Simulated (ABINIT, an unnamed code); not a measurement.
# Quasiparticle gap of Diamond (Fd-3m, 2 atoms a cell) in ABINIT, part 2 of 3

Aim: the G0W0 gap of Diamond (Fd-3m, 2 atoms a cell) on PBE, step by step.

ABINIT 10.8.3; PBE and many-body steps on it, plane waves. Known limits of the many-body steps: not at the basis limit.

So far. Step 2 (Ground state): The gap is indirect, with the least direct gap 1.40 eV higher.

## Step 3: Bands along the symmetry lines

Level of this step: DFT, PBE, plane waves, norm-conserving pseudopotentials (ABINIT).

Levels along a band path, at the cheap level, show where the edges lie and whether the meshes to come will hold them.

run.abi

```
acell 3*1.0 Angstrom
rprim 
  -0.000000000000 1.783370000000 1.783370000000
  1.783370000000 0.000000000000 1.783370000000
  1.783370000000 1.783370000000 0.000000000000
ntypat 1
znucl 6
natom 2
typat 1 1
xred 
  -0.000000000000 0.000000000000 -0.000000000000
  0.250000000000 0.250000000000 0.250000000000
pp_dirpath "pseudos"
pseudos "C.upf"
ecut 37
iscf -2
irdden 1
kptopt 0
nkpt 50
kpt 
  0.00000000 0.00000000 0.00000000
  0.06250000 0.00000000 0.06250000
  0.12500000 0.00000000 0.12500000
  0.18750000 0.00000000 0.18750000
  0.25000000 0.00000000 0.25000000
  0.31250000 0.00000000 0.31250000
  0.37500000 0.00000000 0.37500000
  0.43750000 0.00000000 0.43750000
  0.50000000 0.00000000 0.50000000
  0.51562500 0.03125000 0.51562500
  0.53125000 0.06250000 0.53125000
  0.54687500 0.09375000 0.54687500
  0.56250000 0.12500000 0.56250000
  0.57812500 0.15625000 0.57812500
  0.59375000 0.18750000 0.59375000
  0.60937500 0.21875000 0.60937500
  0.62500000 0.25000000 0.62500000
  0.37500000 0.37500000 0.75000000
  0.32812500 0.32812500 0.65625000
  0.28125000 0.28125000 0.56250000
  0.23437500 0.23437500 0.46875000
  0.18750000 0.18750000 0.37500000
  0.14062500 0.14062500 0.28125000
  0.09375000 0.09375000 0.18750000
  0.04687500 0.04687500 0.09375000
  0.00000000 0.00000000 0.00000000
  0.06250000 0.06250000 0.06250000
  0.12500000 0.12500000 0.12500000
  0.18750000 0.18750000 0.18750000
  0.25000000 0.25000000 0.25000000
  0.31250000 0.31250000 0.31250000
  0.37500000 0.37500000 0.37500000
  0.43750000 0.43750000 0.43750000
  0.50000000 0.50000000 0.50000000
  0.50000000 0.46875000 0.53125000
  0.50000000 0.43750000 0.56250000
  0.50000000 0.40625000 0.59375000
  0.50000000 0.37500000 0.62500000
  0.50000000 0.34375000 0.65625000
  0.50000000 0.31250000 0.68750000
  0.50000000 0.28125000 0.71875000
  0.50000000 0.25000000 0.75000000
  0.50000000 0.21875000 0.71875000
  0.50000000 0.18750000 0.68750000
  0.50000000 0.15625000 0.65625000
  0.50000000 0.12500000 0.62500000
  0.50000000 0.09375000 0.59375000
  0.50000000 0.06250000 0.56250000
  0.50000000 0.03125000 0.53125000
  0.50000000 0.00000000 0.50000000
istwfk *1
nband 11
nbdbuf 2
tolwfr 1e-08
nstep 40
prtwf 0
prtvol 0
indata_prefix "in"
outdata_prefix "out"
tmpdata_prefix "tmp"
```

Run with:

```bash
$ OMP_NUM_THREADS=1 mpirun -n 8 abinit run.abi > log
```

Numbers of over 12 decimals in the logs are rounded to 6 here.

The program printed:

```text
.Version 10.8.3 of ABINIT. v10.8.2 released Aug 2026.

 Symmetries : space group Fd -3 m (#227); Bravais cF (face-center cubic)
[... echo of the input left out ...]
== DATASET  1 ==================================================================
-   mpi_nproc: 8, omp_nthreads: 1 (-1 if OMP is not activated)

--- !DatasetInfo
iteration_state: {dtset: 1, }
dimensions: {natom: 2, nkpt: 50, mband: 11, nsppol: 1, nspinor: 1, nspden: 1, mpw: 869, }
cutoff_energies: {ecut:  37.0, pawecutdg:  -1.0, }
electrons: {nelect:   8.00000000E+00, charge:   0.00000000E+00, occopt:   1.00000000E+00, tsmear:   1.00000000E-02, }

 Real(R)+Recip(G) space primitive vectors, cartesian coordinates (Bohr,Bohr^-1):
 R(1)=  0.0000000  3.3700809  3.3700809  G(1)= -0.1483644  0.1483644  0.1483644
 R(2)=  3.3700809  0.0000000  3.3700809  G(2)=  0.1483644 -0.1483644  0.1483644
 R(3)=  3.3700809  3.3700809  0.0000000  G(3)=  0.1483644  0.1483644 -0.1483644
 Unit cell volume ucvol=  7.6551017E+01 bohr^3
 Angles (23,13,12)=  6.00000000E+01  6.00000000E+01  6.00000000E+01 degrees

 getcut: wavevector=  0.0000  0.0000  0.0000  ngfft=  30  30  30
         ecut(hartree)=     37.000   => boxcut(ratio)=   2.30135

 getcut : COMMENT -
  Note that boxcut > 2.2 ; recall that boxcut=Gcut(box)/Gcut(sphere) = 2
  is sufficient for exact treatment of convolution.
  Such a large boxcut is a waste : you could raise ecut
  e.g. ecut=   48.989798 Hartrees makes boxcut=2

--- Pseudopotential description ------------------------------------------------
- C Generated using ONCVPSP code by D. R. Hamann
-  6.00000   4.00000  171031                  znucl, zion, pspdat
12 -101130 1 -1 1248                          pspcod,pspxc,lmax,lloc,mmax
     nproj     2     2
  pspatm : epsatm=    4.31346680
         --- l  ekb(1:nproj) -->
             0    6.481548    0.385504
             1   -4.199961   -0.877517
 pspatm: atomic psp has been read  and splines computed

--------------------------------------------------------------------------------

================================================================================
 prteigrs : about to open file out_EIG
 Non-SCF case, kpt    1 (  0.00000  0.00000  0.00000), residuals and eigenvalues=
  1.15E-09  2.46E-09  4.10E-09  2.15E-09  4.34E-09  5.45E-09  5.76E-09  7.98E-09
  1.34E-09  3.49E-05  6.89E-05
 -4.1145E-01  3.7825E-01  3.7825E-01  3.7825E-01  5.8499E-01  5.8499E-01
  5.8499E-01  8.6809E-01  1.0874E+00  1.3653E+00  1.3654E+00
 Non-SCF case, kpt    2 (  0.06250  0.00000  0.06250), residuals and eigenvalues=
  7.88E-10  1.10E-09  7.57E-09  2.53E-09  1.51E-09  8.03E-09  2.52E-09  3.02E-09
[...]
-4.0615E-01  3.5790E-01  3.5790E-01  3.6537E-01  5.8087E-01  6.0988E-01
  6.0988E-01  8.7151E-01  1.0967E+00  1.2471E+00  1.3838E+00
 Non-SCF case, kpt    3 (  0.12500  0.00000  0.12500), residuals and eigenvalues=
  7.80E-09  1.48E-09  6.89E-09  3.60E-09  1.79E-09  4.36E-09  6.20E-09  7.96E-09
[...]
-3.9029E-01  3.1478E-01  3.1478E-01  3.2957E-01  5.7006E-01  6.6644E-01
  6.6644E-01  8.6803E-01  1.1220E+00  1.1457E+00  1.3923E+00
[...]
Non-SCF case, kpt   49 (  0.50000  0.03125  0.53125), residuals and eigenvalues=
[...]
-9.0410E-02 -9.0410E-02  1.4321E-01  1.4321E-01  5.6108E-01  5.6108E-01
  9.9380E-01  9.9380E-01  1.2288E+00  1.2288E+00  1.5680E+00
 Non-SCF case, kpt   50 (  0.50000  0.00000  0.50000), residuals and eigenvalues=
[...]
-9.1260E-02 -9.1260E-02  1.4617E-01  1.4617E-01  5.5561E-01  5.5561E-01
  9.9637E-01  9.9637E-01  1.2321E+00  1.2321E+00  1.5741E+00

--- !ResultsGS
iteration_state: {dtset: 1, }
comment   : Summary of ground state results
lattice_vectors:
- [ -0.0000000,   3.3700809,   3.3700809, ]
- [  3.3700809,   0.0000000,   3.3700809, ]
- [  3.3700809,   3.3700809,   0.0000000, ]
lattice_lengths: [   4.76601,    4.76601,    4.76601, ]
lattice_angles: [ 60.000,  60.000,  60.000, ] # degrees, (23, 13, 12)
lattice_volume:   7.6551017E+01
convergence: {deltae:  0.000E+00, res2:  0.000E+00, residm:  9.813E-09, diffor:  0.000E+00, }
etotal    :  -1.20374080E+01
entropy   :   0.00000000E+00
fermie    :   3.78251972E-01
cartesian_stress_tensor: null
pressure_GPa: null
xred      :
- [  0.0000E+00,   0.0000E+00,   0.0000E+00,  C]
- [  2.5000E-01,   2.5000E-01,   2.5000E-01,  C]
cartesian_forces: null
force_length_stats: {min: null, max: null, mean: null, }

 Integrated electronic density in atomic spheres:
 ------------------------------------------------
 Atom  Sphere_radius  Integrated_density
[...]
================================================================================

 ----iterations are completed or convergence reached----

 Mean square residual over all n,k,spin=   37.436E-10; max=  98.133E-10
 reduced coordinates (array xred) for    2 atoms
[...]
cartesian coordinates (angstrom) at end:
    1      0.000000     0.000000     0.000000
    2      0.891685     0.891685     0.891685
 length scales=  1.889726125908  1.889726125908  1.889726125908 bohr
              =  1.000000000000  1.000000000000  1.000000000000 angstroms
 prteigrs : about to open file out_EIG
 Eigenvalues (hartree) for nkpt=  50  k points:
 kpt#   1, nband= 11, wtk=  1.00000, kpt=  0.0000  0.0000  0.0000 (reduced coord)
[...]
kpt#   2, nband= 11, wtk=  1.00000, kpt=  0.0625  0.0000  0.0625 (reduced coord)
[...]
kpt#   3, nband= 11, wtk=  1.00000, kpt=  0.1250  0.0000  0.1250 (reduced coord)
[...]
kpt#  49, nband= 11, wtk=  1.00000, kpt=  0.5000  0.0313  0.5313 (reduced coord)
  -0.09041   -0.09041    0.14321    0.14321    0.56108    0.56108    0.99380    0.99380
   1.22880    1.22880    1.56797
 kpt#  50, nband= 11, wtk=  1.00000, kpt=  0.5000  0.0000  0.5000 (reduced coord)
  -0.09126   -0.09126    0.14617    0.14617    0.55561    0.55561    0.99637    0.99637
   1.23206    1.23206    1.57409

== END DATASET(S) ==============================================================
================================================================================

 -outvars: echo values of variables after computation  --------
            nband          11
             nkpt          50
          spgroup         227
 [... the other variables as echoed above ...]

 Calculation completed.
```

Hardware: 8 MPI ranks of Intel Xeon Platinum 8259CL at 2.50GHz (Skylake/Cascade Lake), shared host.

This step gave:

| Quantity | Value |
| --- | --- |
| gap | 4.190 eV |
| k of the valence top | 0, 0, 0 |
| k of the conduction bottom | 0.375, 0, 0.375 |
| least direct gap | 5.626 eV |

The gap is 4.190 eV, −0.039 eV from the run before at this level.

The electronic bands at the labelled points (eV, zero at the top of the highest filled band; v1 is the highest filled band, c1 the lowest empty one):

```csv
point,v4,v3,v2,v1,c1,c2,c3,c4
Γ,-21.49,0.00,0.00,0.00,5.63,5.63,5.63,13.33
halfway,-19.21,-4.52,-4.13,-4.13,4.49,10.31,11.62,11.62
X,-12.78,-12.78,-6.32,-6.32,4.83,4.83,16.82,16.82
halfway,-12.69,-12.52,-7.58,-6.07,5.06,6.73,16.13,16.47
U,-12.99,-11.74,-9.33,-5.38,5.74,10.80,14.40,15.64
jump to K,-12.99,-11.74,-9.33,-5.38,5.74,10.80,14.40,15.64
halfway,-18.93,-6.52,-5.57,-1.75,8.19,8.69,10.10,13.68
Γ,-21.49,0.00,0.00,0.00,5.63,5.63,5.63,13.33
halfway,-19.77,-6.60,-1.75,-1.75,7.83,7.83,8.19,14.64
L,-15.71,-13.39,-2.81,-2.81,8.52,8.52,8.90,15.71
halfway,-14.70,-12.38,-6.32,-4.70,8.36,9.50,13.08,14.89
W,-11.99,-11.99,-8.33,-8.33,10.68,10.68,12.35,12.35
halfway,-12.44,-12.44,-7.33,-7.33,6.94,6.94,15.58,15.58
X,-12.78,-12.78,-6.32,-6.32,4.83,4.83,16.82,16.82
```

The electronic bands as a text plot (rows in eV, shown from -8.0 to 10.2 only):

```
    9.8 |    +           +    +++                     ++ + +
    9.1 |                       +              +++++++ ++   +
    8.3 |       ++            +++++         +++++++++++
    7.5 |  ++           +   ++     ++      ++
    6.8 |         +    +   +     ++      ++                  +
    6.0 | +               +        +++  +                     +
    5.3 |++++      ++ ++++            ++                       ++
    4.5 |    ++++++++++
    3.7 |
    3.0 |
    2.2 |
    1.5 |
    0.7 |
    0.0 |**                        ******
   -0.8 | *                      **  *  ***
   -1.6 |  **                   *          **
   -2.3 |                     **   **    **  ***
   -3.1 |    *                                  *****
   -3.8 |     **            **   **                 **
   -4.6 |     **           *     **        *          *
   -5.3 |       **       **     *                    * *
   -6.1 |         *******                             *         *
   -6.9 |       **    *       ***           *           *     **
   -7.6 |              *                               * *   *
         Γ           X  U|K            Γ         L        W     X
```

## Step 4: Empty states on the mesh, 8×8×8 mesh, 74 bands

The sums over transitions need many empty states on a uniform mesh; this step solves for them.

run.abi

```
acell 3*1.0 Angstrom
rprim 
  -0.000000000000 1.783370000000 1.783370000000
  1.783370000000 0.000000000000 1.783370000000
  1.783370000000 1.783370000000 0.000000000000
ntypat 1
znucl 6
natom 2
typat 1 1
xred 
  -0.000000000000 0.000000000000 -0.000000000000
  0.250000000000 0.250000000000 0.250000000000
pp_dirpath "pseudos"
pseudos "C.upf"
ecut 37
ngkpt 8 8 8
nshiftk 1
shiftk 0 0 0
kptopt 1
chksymbreak 0
irdden 1
istwfk *1
nband 74
prtvol 0
optdriver 6
gwr_task "HDIAGO"
paral_kgb 0
occopt 1
indata_prefix "in"
outdata_prefix "out"
tmpdata_prefix "tmp"
```

The program printed:

```text
[banner, memory and clock lines left out]
.Version 10.8.3 of ABINIT. v10.8.2 released Aug 2026.

 Symmetries : space group Fd -3 m (#227); Bravais cF (face-center cubic)
[... echo of the input left out ...]
== DATASET  1 ==================================================================
-   mpi_nproc: 8, omp_nthreads: 1 (-1 if OMP is not activated)

--- !DatasetInfo
iteration_state: {dtset: 1, }
dimensions: {natom: 2, nkpt: 29, mband: 74, nsppol: 1, nspinor: 1, nspden: 1, mpw: 869, }
cutoff_energies: {ecut:  37.0, pawecutdg:  -1.0, }
electrons: {nelect:   8.00000000E+00, charge:   0.00000000E+00, occopt:   1.00000000E+00, tsmear:   1.00000000E-02, }

.Using double precision arithmetic; gwpc =  8

- Reading GS density from: in_DEN

--- Pseudopotential description ------------------------------------------------
- C Generated using ONCVPSP code by D. R. Hamann
-  6.00000   4.00000  171031                  znucl, zion, pspdat
12 -101130 1 -1 1248                          pspcod,pspxc,lmax,lloc,mmax
     nproj     2     2
  pspatm : epsatm=    4.31346680
         --- l  ekb(1:nproj) -->
             0    6.481548    0.385504
             1   -4.199961   -0.877517
 pspatm: atomic psp has been read  and splines computed

   6.90154688E+01                                ecore*ucvol(ha*bohr**3)

 Total charge density [el/Bohr^3]
)     Maximum=    2.9642E-01  at reduced coord.    0.2000    0.2000    0.4333
)     Minimum=    1.3223E-02  at reduced coord.    0.5000    0.5000    0.5000
   Integrated=    8.0000E+00

 === KS gaps after direct diagonalization ===
 Indirect band gap semiconductor
 Fundamental gap:     4.190 (eV)
   VBM:    10.293 (eV) at k: [ 0.0000E+00,  0.0000E+00,  0.0000E+00]
   CBM:    14.483 (eV) at k: [ 3.7500E-01,  3.7500E-01,  0.0000E+00]
 Direct gap:         5.626 (eV) at k: [ 0.0000E+00,  0.0000E+00,  0.0000E+00]

== END DATASET(S) ==============================================================

 -outvars: echo values of variables after computation  --------
           etotal      0.0000000000E+00
            nband          74
             nkpt          29
          spgroup         227
 [... the other variables as echoed above ...]

 Calculation completed.
```

This step gave:

| Property | Result |
| --- | --- |
| gap | 4.190 eV |
| k of the valence top | 0, 0, 0 |
| k of the conduction bottom | 0.375, 0.375, 0 |
| least direct gap | 5.626 eV |
| k points computed | 29 |
| lowest point of the top converged band, above the valence top | 157.2196 eV |

On this mesh the gap is 4.190 eV.

## Step 5: Screening, 8×8×8 mesh, 66 bands, screening to 239.5 eV

The RPA dielectric matrix is built and inverted for each q.

This step: RPA screening on PBE, plane waves, norm-conserving pseudopotentials.

run.abi, as its differences from that of step 4:

```diff
@@ -20,10 +20,11 @@
 chksymbreak 0
-irdden 1
 istwfk *1
-nband 74
-prtvol 0
-optdriver 6
-gwr_task "HDIAGO"
-paral_kgb 0
 occopt 1
+irdwfk 1
+optdriver 3
+nband 66
+ecuteps 8.8
+inclvkb 2
+awtr 1
+symchi 1
 indata_prefix "in"
```

The program printed:

```text
.Version 10.8.3 of ABINIT. v10.8.2 released Aug 2026.

 Symmetries : space group Fd -3 m (#227); Bravais cF (face-center cubic)
[... echo of the input left out ...]
== DATASET  1 ==================================================================
-   mpi_nproc: 8, omp_nthreads: 1 (-1 if OMP is not activated)

--- !DatasetInfo
iteration_state: {dtset: 1, }
dimensions: {natom: 2, nkpt: 29, mband: 66, nsppol: 1, nspinor: 1, nspden: 1, mpw: 869, }
cutoff_energies: {ecut:  37.0, pawecutdg:  -1.0, }
electrons: {nelect:   8.00000000E+00, charge:   0.00000000E+00, occopt:   1.00000000E+00, tsmear:   1.00000000E-02, }

 SCREENING: Calculation of the susceptibility and dielectric matrices

 Based on a program developped by R.W. Godby, V. Olevano, G. Onida, and L. Reining.
 Incorporated in ABINIT by V. Olevano, G.-M. Rignanese, and M. Torrent.
.Using double precision arithmetic ; gwpc =  8

[... cell and pseudopotentials left out ...]
--------------------------------------------------------------------------------

 ==== K-mesh for the wavefunctions ====
 Number of points in the irreducible wedge :    29
[... list of points left out ...]
 Together with 48 symmetry operations and time-reversal symmetry
 yields   512 points in the full Brillouin Zone.

 ==== Q-mesh for the screening function ====
 Number of points in the irreducible wedge :    29
[... list of points left out ...]
 Together with 48 symmetry operations and time-reversal symmetry
 yields   512 points in the full Brillouin Zone.

 setmesh: FFT mesh size selected  =    20x   20x   20
          total number of points  =         8000

 vcoul_init : cutoff-mode = AUXILIARY_FUNCTION
 q-points for optical limit:   1
     1)      0.000010    0.000020    0.000030

- screening: taking advantage of time-reversal symmetry
- Maximum band index for partially occupied states nbvw = 4
- Remaining bands to be divided among processors   nbcw = 62
- Number of bands treated by each node ~7

 Number of electrons calculated from density =    8.0000; Expected =    8.0000
 average of density, n =  0.104505
 r_s =    1.3170
 omega_plasma =   31.1835 [eV]

 calculating chi0 at frequencies [eV] :
  1    0.000000E+00    0.000000E+00
  2    0.000000E+00    3.118352E+01

--------------------------------------------------------------------------------
  q-point number  1        q = ( 0.000000, 0.000000, 0.000000) [r.l.u.]
--------------------------------------------------------------------------------
[... chi0 elements left out ...]
 For q-point:  0.000010 0.000020 0.000030
  dielectric constant =   5.5121
  dielectric constant without local fields =   5.9487

  Average fulfillment of the sum rule on Im[epsilon] for q-point    1 :     88.49  [%]
[... wings left out ...]
  q-point number  2        q = ( 0.125000, 0.000000, 0.000000) [r.l.u.]
--------------------------------------------------------------------------------
[... chi0 elements left out ...]
  Average fulfillment of the sum rule on Im[epsilon] for q-point    2 :     98.15  [%]

 [... 27 further q-points ...]
```

This step gave:

```
ε∞ with local fields, on this mesh, along the program's q direction : 5.512
the same without local fields                                       : 5.949
plasma frequency                                                    : 31.18 eV
plane waves in the screening matrix                                 : 113
```

Local fields lower ε∞ by 7 %.

(Part 2 of 3 ends here.)

[Paths, hosts, dates, memory and timing lines, banners, echoed tables and standing remarks are left out of the program output.]

[Logs are printed without paths, hosts, clocks, repeated set-up lines and the standing remarks that a program may print on its own settings, such as how far it seeks lower states.]

[Runs of the session that timed out or met a known fault of the program may be left out.]

[Hosts, paths, dates, database ids (printed as entryN), source tags and the programs' standing remarks are cut or masked in the printed files.]

[G0W0 gaps are taken among the corrected bands and points alone; a level outside them can change the order at an edge.]

[Where the unnamed code stands beside ABINIT at settings called matched, ABINIT's density can come from a denser mesh and the files from another edition; pairs whose starting gaps differed by over 0.03 eV were left out, so agreement reads better than it is.]
